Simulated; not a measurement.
# VOF3 (model structure): what the settings do to the optical spectrum, part 2 of 2

Settings are changed, step by step, from a base run on VOF3 (model structure). The cell was made here by substitution or stacking, whether or not such a phase is known.

DFT, PBE+U, plane-wave PAW, default files, scalar-relativistic, independent-particle optical response without local fields.

So far. Step 4 (Functional r2SCAN): The static polarisability goes from 0.922 to 0.797 Å, the least direct gap goes from 1.30 to 1.51 eV, the onset goes from 2.51 to 2.83 eV and the strongest peak goes from 7.47 to 7.87 eV, at 2.2 times the base run's time. Step 5 (Spin-orbit coupling): The static polarisability stays at 0.922 Å, the least direct gap goes from 1.30 to 1.29 eV, the onset stays at 2.51 eV and the strongest peak stays at 7.47 eV, at 9.8 times the base run's time.

## Step 7: Settings drawn wide (continued)

The absorbance of the free sheet, E ∥ x has structure finer than the step of the table below, so its rows give means over 0.5 eV, whole bins alone (the curve runs from 0 to 20 eV). Peaks (eV: height): base run 4.05: 5.42, 7.45: 9.97, 18.90: 8.07; settings drawn wide 4.05: 5.43, 7.45: 10.0, 19.00: 8.03.

The runs together, line E ∥ x. The absorbance of the free sheet, E ∥ x by photon energy; means over each step:

```
photon energy (eV)  base run (%)  settings drawn wide (%)
               1.0        3.0e-4                   1.8e-4
               1.5        0.0996                   0.0918
               2.0         0.227                    0.220
               2.5         0.562                    0.532
               3.0          1.10                     1.09
               3.5         0.891                    0.872
               4.0          3.78                     3.72
               4.5          2.75                     2.72
               5.0          1.64                     1.64
               5.5          1.25                     1.25
               6.0         0.562                    0.563
               6.5         0.377                    0.397
               7.0          2.66                     2.85
               7.5          8.03                     8.01
               8.0          4.21                     4.11
               8.5          2.62                     2.56
               9.0          1.85                     1.80
               9.5          1.56                     1.49
              10.0          1.83                     1.68
              10.5          1.59                     1.44
              11.0          1.57                     1.54
              11.5          1.90                     1.70
              12.0          1.63                     1.48
              12.5          1.67                     1.58
              13.0          1.78                     1.81
              13.5          1.98                     1.90
              14.0          1.95                     1.86
              14.5          2.01                     1.90
              15.0          2.56                     2.43
              15.5          3.00                     2.68
              16.0          3.45                     3.40
              16.5          3.49                     3.41
              17.0          4.07                     4.02
              17.5          4.02                     3.93
              18.0          3.94                     3.87
              18.5          5.31                     5.09
              19.0          6.83                     6.97
              19.5          4.55                     4.58
```

The static polarisability goes from 0.922 to 0.907 Å, the least direct gap goes from 1.30 to 1.31 eV, the onset goes from 2.51 to 2.53 eV and the strongest peak goes from 7.47 to 7.46 eV, at about the same cost.

## Step 8: Biaxial strain, x -4.0 %, y -4.0 %

How does the response follow a deformation of the cell?

This step: DFT, PBE+U, plane-wave PAW, default files, scalar-relativistic, independent-particle optical response without local fields.

File input.yaml:

```yaml
crystal:
  lattice:
    - [3.727445283, 0.0, 0.0]
    - [3.727445283, 3.4635492334, 0.0]
    - [0.0, 0.0, 18.53]
  atoms:
    - { symbol: V, position: [0.0, 0.0, 0.5] }
    - { symbol: F, position: [0.0, 0.0, 0.5951994324] }
    - { symbol: F, position: [0.5, 0.0, 0.5] }
    - { symbol: F, position: [0.0, 0.0, 0.4048005676] }
    - { symbol: O, position: [0.5, 0.5, 0.5] }
kpoints:
  mp_grid: { grid: [10, 10, 1] }
scf:
  occupations: { method: gaussian, width: 0.02 }
hamiltonian:
  xc: pbe
  pseudopotentials: { kind: paw }
  hubbard: [{ species: V, l: d, u_eff: 3.25 }]
output:
  optics:
    e_range: [0, 20]
    de: 0.05
    sigma: 0.15
    nscf_kmesh: { grid: [14, 14, 1] }
    bands: { spectra_wanted_up_to: 20 }
```

On the command line:

```bash
dft run input.yaml --threads 4 --pin off --max-ram 8192MiB --backend cpu --events-out ev --progress --plain --runs-dir out
```

It took 29 s on 4 threads of Intel Xeon Platinum 8559C (Emerald Rapids), shared host; peak memory 1.8 GiB; 1.9 min of CPU time.

Read-outs, printed or worked out from the files:

| Quantity | Value |
| --- | --- |
| static polarisability along x | 0.9022 Å |
| onset (0.5 % absorbance, or the direct gap if higher) | 2.629 eV |
| strongest absorbance peak | 8.386 eV |
| peak absorbance | 10.99 % |
| least direct gap on the mesh | 1.411 eV |
| bands summed | 74 |
| spectra valid up to | 25.73 eV |
| electrons in the f-sum | 16.29 |

The atoms keep their fractional positions in the strained cell; they aren't relaxed.

The absorbance of the free sheet, E ∥ x has structure finer than the step of the table below, so its rows give means over 0.5 eV, whole bins alone (the curve runs from 0 to 20 eV). Peaks (eV: height): base run 4.05: 5.42, 7.45: 9.97, 18.90: 8.07; biaxial strain, x -4.0 %, y -4.0 % 4.10: 5.77, 8.40: 11.0, 19.55: 8.44.

The runs together, line E ∥ x. Table of absorbance of the free sheet, E ∥ x by photon energy; means over each step:

```csv
photon energy (eV),base run (%),"biaxial strain, x -4.0 %, y -4.0 % (%)"
1.0,3.0e-4,8.3e-4
1.5,0.0996,0.0768
2.0,0.227,0.101
2.5,0.562,0.341
3.0,1.10,0.744
3.5,0.891,0.818
4.0,3.78,3.34
4.5,2.75,2.61
5.0,1.64,2.51
5.5,1.25,1.64
6.0,0.562,2.14
6.5,0.377,1.12
7.0,2.66,0.552
7.5,8.03,0.556
8.0,4.21,3.86
8.5,2.62,8.65
9.0,1.85,4.37
9.5,1.56,2.82
10.0,1.83,2.69
10.5,1.59,2.49
11.0,1.57,2.14
11.5,1.90,2.42
12.0,1.63,2.17
12.5,1.67,2.15
13.0,1.78,1.98
13.5,1.98,2.14
14.0,1.95,2.10
14.5,2.01,2.02
15.0,2.56,2.34
15.5,3.00,2.87
16.0,3.45,3.27
16.5,3.49,3.67
17.0,4.07,4.21
17.5,4.02,4.40
18.0,3.94,4.26
18.5,5.31,4.12
19.0,6.83,5.06
19.5,4.55,7.38
```

The static polarisability goes from 0.922 to 0.902 Å, the least direct gap goes from 1.30 to 1.41 eV, the onset goes from 2.51 to 2.63 eV and the strongest peak, at 7.47 eV before, now lies at 8.39 eV, at about the same cost.

## Step 9: Cost and result

Missteps, static runs and runs along another axis are left out of this table.

Times are for 4 threads of Intel Xeon Platinum 8559C (Emerald Rapids), shared host. The runs compared:

| no. | run | static polarisability along x (Å) | least direct gap on the mesh (eV) | onset (0.5 % absorbance, or the direct gap if higher) (eV) | strongest absorbance peak (eV) | time | memory (GiB) |
| --- | --- | --- | --- | --- | --- | --- | --- |
| 1 | spectrum | 0.9216 | 1.296 | 2.506 | 7.471 | 33 s | 1.9 |
| 2 | functional r2SCAN | 0.7974 | 1.514 | 2.827 | 7.866 | 71 s | 2.8 |
| 3 | spin-orbit coupling | 0.9218 | 1.293 | 2.506 | 7.473 | 5.3 min | 5.7 |
| 4 | settings drawn wide | 0.9073 | 1.309 | 2.529 | 7.456 | 33 s | 1.9 |
| 5 | biaxial strain, x -4.0 %, y -4.0 % | 0.9022 | 1.411 | 2.629 | 8.386 | 29 s | 1.8 |

## Step 10: Results

```json
{
  "static polarisability along x": "0.922 Å",
  "onset (0.5 % absorbance, or the direct gap if higher)": "2.51 eV",
  "strongest absorbance peak": "7.47 eV",
  "peak absorbance": "10.0 %"
}
```

The static polarisability, missteps apart, moves most in “functional r2SCAN” (-13 %), “biaxial strain, x -4.0 %, y -4.0 %” (-2 %) and “settings drawn wide” (-2 %). It changes by under 1 % in “spin-orbit coupling”. The absorbance passes 0.5 % only at 2.51 eV, 1.21 eV above the least direct gap: the lowest transitions are weak or forbidden for this polarisation, or few states take part. Across the runs of step 9 the static polarisability along x runs from 0.797 Å (functional r2SCAN) to 0.922 Å (spin-orbit coupling), while the wall time spans a factor of 11. Excitons and phonon-assisted transitions are missing, and so are local fields. In the base run ε includes the program's bounded estimate of what the bands above those summed add. The run has no spin polarisation. A start with parallel moments lost them; other magnetic orders weren't tried. In the base run the cell is 18.5 Å high, and the in-plane polarisability is (ε − 1) times that height over 4π; a run in another cell uses its own height.

[Logs are printed without paths, hosts, clocks, repeated set-up lines and the standing remarks that a program may print on its own settings, such as how far it seeks lower states.]

[Hosts, paths, dates, database ids (printed as entryN), source tags and the programs' standing remarks are cut or masked in the printed files.]
